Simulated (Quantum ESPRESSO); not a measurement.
# MgO: deformation potentials from strained cells

Aim: how do the band edges of MgO move and split under small strains? The cell was relaxed beforehand at this level; its volume lies 0.7 % over that of the starting entry.

Method: DFT PBEsol, scalar-relativistic, plane waves, PseudoDojo norm-conserving pseudopotentials, in Quantum ESPRESSO 7.5.

## Step 1: Set-up

Symmetry: P6_3/mmc, No. 194, hexagonal system. Conventional cell: a = 3.492 Å, b = 3.492 Å, c = 4.194 Å, α = 90.00°, β = 90.00°, γ = 120.00°. Nearest to Mg lie 5 O at 2.02 to 2.10 Å. Nearest to O lie 5 Mg at 2.02 to 2.10 Å. Farther neighbours and most contacts between anions are not listed.

Coordinates:

```cif
data_structure
_symmetry_space_group_name_H-M 'P 1'
_symmetry_Int_Tables_number 1
_cell_length_a 3.4924
_cell_length_b 3.4924
_cell_length_c 4.1942
_cell_angle_alpha 90.000
_cell_angle_beta 90.000
_cell_angle_gamma 120.000
_cell_volume 44.30
loop_
_atom_site_label
_atom_site_type_symbol
_atom_site_fract_x
_atom_site_fract_y
_atom_site_fract_z
_atom_site_occupancy
Mg1 Mg 0.66667 0.33333 0.75000 1
Mg2 Mg 0.33333 0.66667 0.25000 1
O3 O 0.66667 0.33333 0.25000 1
O4 O 0.33333 0.66667 0.75000 1
```

## Step 2: Ground state

The self-consistent density of the unstrained cell, on which its band runs build.

scf.in reads:

```
&CONTROL
  calculation = 'scf'
  prefix      = 'x'
  outdir      = './tmp'
  pseudo_dir  = './pseudo'
  tprnfor     = .true.
  tstress     = .true.
/
&SYSTEM
  ibrav       = 0
  nat         = 4
  ntyp        = 2
  ecutwfc     = 84.0
  occupations = 'fixed'
  nbnd        = 18
/
&ELECTRONS
  conv_thr         = 1.0d-12
  mixing_beta      = 0.7
  electron_maxstep = 100
/
ATOMIC_SPECIES
 Mg     24.3050  Mg.upf
 O      15.9990  O.upf
CELL_PARAMETERS angstrom
     3.492436128    0.000000000    0.000000000
    -1.746218064    3.024538408    0.000000000
     0.000000000    0.000000000    4.194192828
ATOMIC_POSITIONS crystal
 Mg     0.666666667   0.333333333   0.750000000
 Mg     0.333333333   0.666666667   0.250000000
 O      0.666666667   0.333333333   0.250000000
 O      0.333333333   0.666666667   0.750000000
K_POINTS automatic
 9 9 6 0 0 0
```

Run with:

```sh
$ OMP_NUM_THREADS=1 mpirun -n 4 pw.x -nk 4 -in scf.in > scf.out
```

The log of the run:

```text
Program PWSCF v.7.5

     This program is part of the open-source Quantum ESPRESSO suite
     for quantum simulation of materials; please cite
         "P. Giannozzi et al., J. Phys.:Condens. Matter 21 395502 (2009);
         "P. Giannozzi et al., J. Phys.:Condens. Matter 29 465901 (2017);
         "P. Giannozzi et al., J. Chem. Phys. 152 154105 (2020);
     in publications or presentations arising from this work. More details at

     Message from routine setup:
[...]
Total force =     0.000000     Total SCF correction =     0.000000

     Computing stress (Cartesian axis) and pressure

          total   stress  (Ry/bohr**3)                   (kbar)     P=        0.11
   0.00000055   0.00000000   0.00000000            0.08        0.00        0.00
   0.00000000   0.00000055   0.00000000            0.00        0.08        0.00
   0.00000000   0.00000000   0.00000106            0.00        0.00        0.16

     Writing all to output data dir ./tmp/x.save/ :
     XML data file, charge density, pseudopotentials, collected wavefunctions

   JOB DONE.
[key lines of the parts left out:]
!    total energy              =    -303.62932495 Ry
convergence has been achieved in  11 iterations
```

It took 14 s on 4 MPI ranks of Arm Neoverse V1, shared host; peak memory 0.08 GiB; 56 s of CPU time.

Numbers from this step:

* free energy: -4131.0874 eV
* energy per atom: -1032.7719 eV
* volume per atom: 11.08 Å³
* pressure: 0.01067 GPa
* gap on the ground-state mesh: 3.305 eV

At this level the gap is 3.31 eV on the k-mesh of the self-consistent run, which can miss the band edges.

## Step 3: Effective masses

Central differences along 13 directions give the curvature at each extremum. Two step lengths are used, which the caption names.

bands.in reads:

```
&CONTROL
  verbosity = 'high'
  calculation = 'bands'
  prefix      = 'x'
  outdir      = './tmp'
  pseudo_dir  = './pseudo'
/
&SYSTEM
  nbnd = 26
  ibrav       = 0
  nat         = 4
  ntyp        = 2
  ecutwfc     = 84.0
  occupations = 'fixed'
/
&ELECTRONS
  diago_full_acc = .true.
  diago_thr_init = 1.0d-9
  conv_thr         = 1.0d-12
  mixing_beta      = 0.7
  electron_maxstep = 100
/
ATOMIC_SPECIES
 Mg     24.3050  Mg.upf
 O      15.9990  O.upf
CELL_PARAMETERS angstrom
     3.492436128    0.000000000    0.000000000
    -1.746218064    3.024538408    0.000000000
     0.000000000    0.000000000    4.194192828
ATOMIC_POSITIONS crystal
 Mg     0.666666667   0.333333333   0.750000000
 Mg     0.333333333   0.666666667   0.250000000
 O      0.666666667   0.333333333   0.250000000
 O      0.333333333   0.666666667   0.750000000
K_POINTS crystal
 159
   0.000000000  0.000000000  0.000000000 1
   0.004446708 -0.002223354  0.000000000 1
   0.000000000  0.003850962  0.000000000 1
   0.000000000  0.000000000  0.005340212 1
   0.003144297  0.001150893  0.000000000 1
   0.003144297 -0.004295190  0.000000000 1
   0.003144297 -0.001572149  0.003776100 1
   0.003144297 -0.001572149 -0.003776100 1
      [... 151 more points cut here ...]
```

Run with:

```sh
$ OMP_NUM_THREADS=1 mpirun -n 4 pw.x -nk 4 -in bands.in > bands.out
```

The log of the run:

```text
[banner, memory and clock lines left out]
Program PWSCF v.7.5

     Atomic positions and unit cell read from directory:
     ./tmp/x.save/

     Message from routine setup:
     using ibrav=0 with symmetry is DISCOURAGED, use correct ibrav instead

     G-vector sticks info

     bravais-lattice index     =            0
     lattice parameter (alat)  =       6.5997  a.u.
     unit-cell volume          =     298.9734 (a.u.)^3
     number of atoms/cell      =            4
     number of atomic types    =            2
     number of electrons       =        32.00
[...]
k = 0.0044-0.0000 0.0000 (  3899 PWs)   bands (ev):

[...]
21.5123  22.2403

          k = 0.0000 0.0044 0.0000 (  3899 PWs)   bands (ev):

[...]
21.5123  22.2403

          k = 0.0000 0.0000 0.0044 (  3899 PWs)   bands (ev):

[...]
21.5139  22.2390

     [... levels at further points cut ...]
          k = 0.3590 0.5517-0.4420 (  3869 PWs)   bands (ev):

[...]
-9.7771  -9.7683   2.3331   2.3493   3.3605   3.6114   5.5433   5.5661
    13.8285  14.0001  16.6518  16.7271  18.8753  18.9053  22.9377  23.4663
    24.1535  24.2522

     XML data file, pseudopotentials, collected wavefunctions
```

Elapsed: 23 s, on 4 MPI ranks; peak memory 0.09 GiB.

This step gave:

```yaml
gap: 3.305 eV
least_direct_gap_at_the_extrema: 3.305 eV
```

Principal masses from central differences at 0.008 and 0.03 1/Å; none where several bands meet, where no mass tensor could be fitted or where the gap at the point is too small for a parabola; 0.04 and 0.08 1/Å away from Γ, extrapolated to zero step, since the plane-wave count jumps with k. Band extrema:

| band | point | k1 | k2 | k3 | valleys in the zone | degeneracy | E - E_VBM (eV) | direct gap there (eV) | m1 (m_e) | m2 (m_e) | m3 (m_e) | DOS mass of one valley (m_e) | conductivity mass (m_e) | non-parabolicity (1/eV) |
| --- | --- | --- | --- | --- | --- | --- | --- | --- | --- | --- | --- | --- | --- | --- |
| conduction | Γ | 0 | 0 | 0 | 1 | 1 | 3.305 | 3.305 | 0.337 | 0.337 | 0.371 | 0.348 | 0.348 | - |
| valence | Γ | 0 | 0 | 0 | 1 | 1 | 0 | 3.305 | 0.393 | 2.03 | 2.04 | 1.18 | 0.85 | - |
| valence | H | 0.3333 | 0.3333 | -0.5 | 2 | 2 | -0.3733 | 8.373 | - | - | - | - | - | - |

The refined gap is 3.305 eV, within a few meV of the value on the ground-state mesh.

## Step 4: Ground state of the strained cell: uniform, +1 %

Uniform scaling of the cell gives the volume potentials and the stiffness against it.

The cell differs from the one that the last finished run ended in (a 3.492 → 3.527 Å, b 3.492 → 3.527 Å, c 4.194 → 4.236 Å).

Changes to scf.in since step 2:

```diff
@@ -17,3 +17,3 @@
 &ELECTRONS
-  conv_thr         = 1.0d-12
+  conv_thr         = 1.0d-10
   mixing_beta      = 0.7
@@ -25,5 +25,5 @@
 CELL_PARAMETERS angstrom
-     3.492436128    0.000000000    0.000000000
-    -1.746218064    3.024538408    0.000000000
-     0.000000000    0.000000000    4.194192828
+     3.527360489    0.000000000    0.000000000
+    -1.763680245    3.054783792    0.000000000
+     0.000000000    0.000000000    4.236134756
 ATOMIC_POSITIONS crystal
@@ -34,2 +34,2 @@
 K_POINTS automatic
- 9 9 6 0 0 0
+ 6 6 4 0 0 0
```

Run with:

```sh
$ OMP_NUM_THREADS=1 mpirun -n 4 pw.x -nk 4 -in scf.in > scf.out
```

The log of the run:

```text
[banner, memory and clock lines left out]
Program PWSCF v.7.5

     Message from routine setup:
     using ibrav=0 with symmetry is DISCOURAGED, use correct ibrav instead

     G-vector sticks info

     bravais-lattice index     =            0
     lattice parameter (alat)  =       6.6657  a.u.
     unit-cell volume          =     308.0326 (a.u.)^3
     number of atoms/cell      =            4
     number of atomic types    =            2
     number of electrons       =        32.00
[...]
atom    4 type  2   force =     0.00000000    0.00000000    0.00000000

     Total force =     0.000000     Total SCF correction =     0.000000

     Computing stress (Cartesian axis) and pressure

          total   stress  (Ry/bohr**3)                   (kbar)     P=      -36.58
  -0.00024319  -0.00000000   0.00000000          -35.77       -0.00        0.00
  -0.00000000  -0.00024319   0.00000000           -0.00      -35.77        0.00
   0.00000000   0.00000000  -0.00025961            0.00        0.00      -38.19

     XML data file, charge density, pseudopotentials, collected wavefunctions
[key lines of the parts left out:]
!    total energy              =    -303.62819892 Ry
convergence has been achieved in  11 iterations
```

Run time: 7.7 s. Hardware: 4 MPI ranks; peak memory 0.25 GiB.

A gap read on the k-mesh alone can miss the band edges.

## Step 5: Strained cell: uniform, +1 %

The levels at the band extrema in this cell.

bands.in reads:

```
&CONTROL
  verbosity = 'high'
  calculation = 'bands'
  prefix      = 'x'
  outdir      = './tmp'
  pseudo_dir  = './pseudo'
/
&SYSTEM
  nbnd = 23
  ibrav       = 0
  nat         = 4
  ntyp        = 2
  ecutwfc     = 84.0
  occupations = 'fixed'
/
&ELECTRONS
  diago_full_acc = .true.
  diago_thr_init = 1.0d-9
  conv_thr         = 1.0d-10
  mixing_beta      = 0.7
  electron_maxstep = 100
/
ATOMIC_SPECIES
 Mg     24.3050  Mg.upf
 O      15.9990  O.upf
CELL_PARAMETERS angstrom
     3.527360489    0.000000000    0.000000000
    -1.763680245    3.054783792    0.000000000
     0.000000000    0.000000000    4.236134756
ATOMIC_POSITIONS crystal
 Mg     0.666666667   0.333333333   0.750000000
 Mg     0.333333333   0.666666667   0.250000000
 O      0.666666667   0.333333333   0.250000000
 O      0.333333333   0.666666667   0.750000000
K_POINTS crystal
 2
   0.000000000  0.000000000  0.000000000 1
   0.000000000  0.000000000  0.000000000 1
```

Run with:

```sh
$ OMP_NUM_THREADS=1 mpirun -n 4 pw.x -nk 4 -in bands.in > bands.out
```

The log of the run:

```text
[banner, memory and clock lines left out]
Program PWSCF v.7.5

     Atomic positions and unit cell read from directory:
     ./tmp/x.save/

     Message from routine setup:
     using ibrav=0 with symmetry is DISCOURAGED, use correct ibrav instead

     Message from routine divide_et_impera:
     suboptimal parallelization: some nodes have no k-points

     G-vector sticks info

     bravais-lattice index     =            0
     lattice parameter (alat)  =       6.6657  a.u.
     unit-cell volume          =     308.0326 (a.u.)^3
     number of atoms/cell      =            4
[...]
ethr =  1.00E-09,  avg # of iterations = 24.0

     End of band structure calculation

          k = 0.0000 0.0000 0.0000 (  4019 PWs)   bands (ev):

   -66.4035 -66.3929 -33.4057 -33.3904 -33.3904 -33.3664 -33.3664 -33.3391
   -11.0123  -9.6809   2.0996   3.9679   3.9679   4.8733   4.8733   5.6316
     8.7869  14.7351  17.4186  17.8433  17.8433  20.8214  20.8214

          k = 0.0000 0.0000 0.0000 (  4019 PWs)   bands (ev):

   -66.4035 -66.3929 -33.4057 -33.3904 -33.3904 -33.3664 -33.3664 -33.3391
   -11.0123  -9.6809   2.0996   3.9679   3.9679   4.8733   4.8733   5.6316
     8.7869  14.7351  17.4186  17.8433  17.8433  20.8214  20.8214

     XML data file, pseudopotentials, collected wavefunctions
```

It took 1.3 s on 4 MPI ranks; peak memory 0.25 GiB; 5 s of CPU time.

From the highest filled level of the list; bands 1 to 16 are filled. Levels at the listed points:

```csv
k1,k2,k3,band 14 (eV),band 15 (eV),band 16 (eV),band 17 (eV),band 18 (eV),band 19 (eV)
0,0,0,-0.7582,-0.7582,0,3.155,9.104,11.79
0,0,0,-0.7582,-0.7582,0,3.155,9.104,11.79
```

## Step 6: Ground state of the strained cell: uniform, -1 %

The opposite sign, so that central differences cancel the even orders.

The cell differs from the one that the last finished run ended in (a 3.527 → 3.458 Å, b 3.527 → 3.458 Å, c 4.236 → 4.152 Å).

Changes to scf.in since step 4:

```diff
@@ -25,5 +25,5 @@
 CELL_PARAMETERS angstrom
-     3.527360489    0.000000000    0.000000000
-    -1.763680245    3.054783792    0.000000000
-     0.000000000    0.000000000    4.236134756
+     3.457511767    0.000000000    0.000000000
+    -1.728755883    2.994293024    0.000000000
+     0.000000000    0.000000000    4.152250900
 ATOMIC_POSITIONS crystal
```

Run with:

```sh
$ OMP_NUM_THREADS=1 mpirun -n 4 pw.x -nk 4 -in scf.in > scf.out
```

The log of the run:

```text
[banner, memory and clock lines left out]
Program PWSCF v.7.5

     Message from routine setup:
     using ibrav=0 with symmetry is DISCOURAGED, use correct ibrav instead

     G-vector sticks info

     bravais-lattice index     =            0
     lattice parameter (alat)  =       6.5338  a.u.
     unit-cell volume          =     290.0936 (a.u.)^3
     number of atoms/cell      =            4
     number of atomic types    =            2
     number of electrons       =        32.00
[...]
atom    4 type  2   force =     0.00000000    0.00000000   -0.00000000

     Total force =     0.000000     Total SCF correction =     0.000000

     Computing stress (Cartesian axis) and pressure

          total   stress  (Ry/bohr**3)                   (kbar)     P=       41.93
   0.00027837  -0.00000000   0.00000000           40.95       -0.00        0.00
  -0.00000000   0.00027837   0.00000000           -0.00       40.95        0.00
   0.00000000   0.00000000   0.00029840            0.00        0.00       43.90

     XML data file, charge density, pseudopotentials, collected wavefunctions
[key lines of the parts left out:]
!    total energy              =    -303.62804152 Ry
convergence has been achieved in  11 iterations
```

Run time: 7.5 s. Hardware: 4 MPI ranks; peak memory 0.25 GiB.

The run ends at a pressure of 4.19 GPa.

## Step 7: Strained cell: uniform, -1 %

Changes to bands.in since step 5:

```diff
@@ -26,5 +26,5 @@
 CELL_PARAMETERS angstrom
-     3.527360489    0.000000000    0.000000000
-    -1.763680245    3.054783792    0.000000000
-     0.000000000    0.000000000    4.236134756
+     3.457511767    0.000000000    0.000000000
+    -1.728755883    2.994293024    0.000000000
+     0.000000000    0.000000000    4.152250900
 ATOMIC_POSITIONS crystal
```

Run with:

```sh
$ OMP_NUM_THREADS=1 mpirun -n 4 pw.x -nk 4 -in bands.in > bands.out
```

The log of the run:

```text
[banner, memory and clock lines left out]
Program PWSCF v.7.5

     Atomic positions and unit cell read from directory:
     ./tmp/x.save/

     Message from routine setup:
     using ibrav=0 with symmetry is DISCOURAGED, use correct ibrav instead

     Message from routine divide_et_impera:
     suboptimal parallelization: some nodes have no k-points

     G-vector sticks info

     bravais-lattice index     =            0
     lattice parameter (alat)  =       6.5338  a.u.
     unit-cell volume          =     290.0936 (a.u.)^3
     number of atoms/cell      =            4
[...]
ethr =  1.00E-09,  avg # of iterations = 53.0

     End of band structure calculation

          k = 0.0000 0.0000 0.0000 (  3791 PWs)   bands (ev):

   -65.5616 -65.5473 -32.5846 -32.5625 -32.5625 -32.5325 -32.5325 -32.5006
   -10.6387  -9.1506   2.5222   4.4879   4.4879   5.4324   5.4324   6.2666
     9.7255  15.8547  18.5301  18.8827  18.8827  22.0109  22.0109

          k = 0.0000 0.0000 0.0000 (  3791 PWs)   bands (ev):

   -65.5616 -65.5473 -32.5846 -32.5625 -32.5625 -32.5325 -32.5325 -32.5006
   -10.6387  -9.1506   2.5222   4.4879   4.4879   5.4324   5.4324   6.2666
     9.7255  15.8547  18.5301  18.8827  18.8827  22.0109  22.0109

     XML data file, pseudopotentials, collected wavefunctions
```

Wall time 1.5 s (4 MPI ranks); peak memory 0.25 GiB.

From the highest filled level of the list; bands 1 to 16 are filled. Levels at the listed points:

```
k1  k2  k3  band 14 (eV)  band 15 (eV)  band 16 (eV)  band 17 (eV)  band 18 (eV)  band 19 (eV)
 0   0   0       -0.8342       -0.8342             0         3.459         9.588         12.26
 0   0   0       -0.8342       -0.8342             0         3.459         9.588         12.26
```

## Step 8: Ground state of the strained cell: along x, +1 %

A stretch along x gives the potentials and stresses for that axis.

The cell differs from the one that the last finished run ended in (a 3.458 → 3.527 Å, b 3.458 → 3.501 Å, c 4.152 → 4.194 Å, γ 120.0 → 120.2°).

relax.in reads:

```
&CONTROL
  calculation   = 'relax'
  prefix        = 'x'
  outdir        = './tmp'
  pseudo_dir    = './pseudo'
  tprnfor       = .true.
  tstress       = .true.
  forc_conv_thr = 1.5d-04
  etot_conv_thr = 1.0d-06
  nstep         = 40
/
&SYSTEM
  ibrav       = 0
  nat         = 4
  ntyp        = 2
  ecutwfc     = 84.0
  occupations = 'fixed'
  nbnd        = 18
/
&ELECTRONS
  conv_thr         = 1.0d-10
  mixing_beta      = 0.7
  electron_maxstep = 100
/
&IONS
/
ATOMIC_SPECIES
 Mg     24.3050  Mg.upf
 O      15.9990  O.upf
CELL_PARAMETERS angstrom
     3.527360489    0.000000000    0.000000000
    -1.763680245    3.024538408    0.000000000
     0.000000000    0.000000000    4.194192828
ATOMIC_POSITIONS crystal
 Mg     0.666666667   0.333333333   0.750000000
 Mg     0.333333333   0.666666667   0.250000000
 O      0.666666667   0.333333333   0.250000000
 O      0.333333333   0.666666667   0.750000000
K_POINTS automatic
 6 6 4 0 0 0
```

Run with:

```sh
$ OMP_NUM_THREADS=1 mpirun -n 4 pw.x -nk 4 -in relax.in > relax.out
```

The log of the run:

```text
[banner, memory and clock lines left out]
Program PWSCF v.7.5

     Message from routine setup:
     using ibrav=0 with symmetry is DISCOURAGED, use correct ibrav instead

     G-vector sticks info

     bravais-lattice index     =            0
     lattice parameter (alat)  =       6.6657  a.u.
     unit-cell volume          =     301.9631 (a.u.)^3
     number of atoms/cell      =            4
     number of atomic types    =            2
     number of electrons       =        32.00
[...]
bfgs converged in   5 scf cycles and   4 bfgs steps
     (criteria: energy <  1.0E-06 Ry, force <  1.5E-04 Ry/Bohr)

     End of BFGS Geometry Optimization

     Final energy             =    -303.6291465521 Ry

     File ./tmp/x.bfgs deleted, as requested
Begin final coordinates

ATOMIC_POSITIONS (crystal)
[...]
O                0.6675091139        0.3350182269        0.2500000000
O                0.3324908861        0.6649817731        0.7500000000
End final coordinates

     XML data file, charge density, pseudopotentials, collected wavefunctions
[key lines of the parts left out:]
!    total energy              =    -303.62914655 Ry
convergence has been achieved in   3 iterations
```

Wall time 36 s (4 MPI ranks); peak memory 0.25 GiB.

Step by step:

```
step  energy less that of the first step (eV)  largest force (eV/Å)
   1                                   0.0000                0.0822
   2                                  -0.0004                0.0547
   3                                  -0.0007                0.0248
   4                                  -0.0007                0.0008
   5                                  -0.0007                0.0006
```

From the first step to the last the energy fell by 0.001 eV, and the largest move was 0.005 Å (O3 and 1 other atom alike).

[end of part 1 of 2]

[Launcher and loader lines and one remark on files are left out of these logs.]

[Logs are printed without paths, hosts, clocks, repeated set-up lines and the standing remarks that a program may print on its own settings, such as how far it seeks lower states.]

[Hosts, paths, dates, database ids (printed as entryN), source tags and the programs' standing remarks are cut or masked in the printed files.]
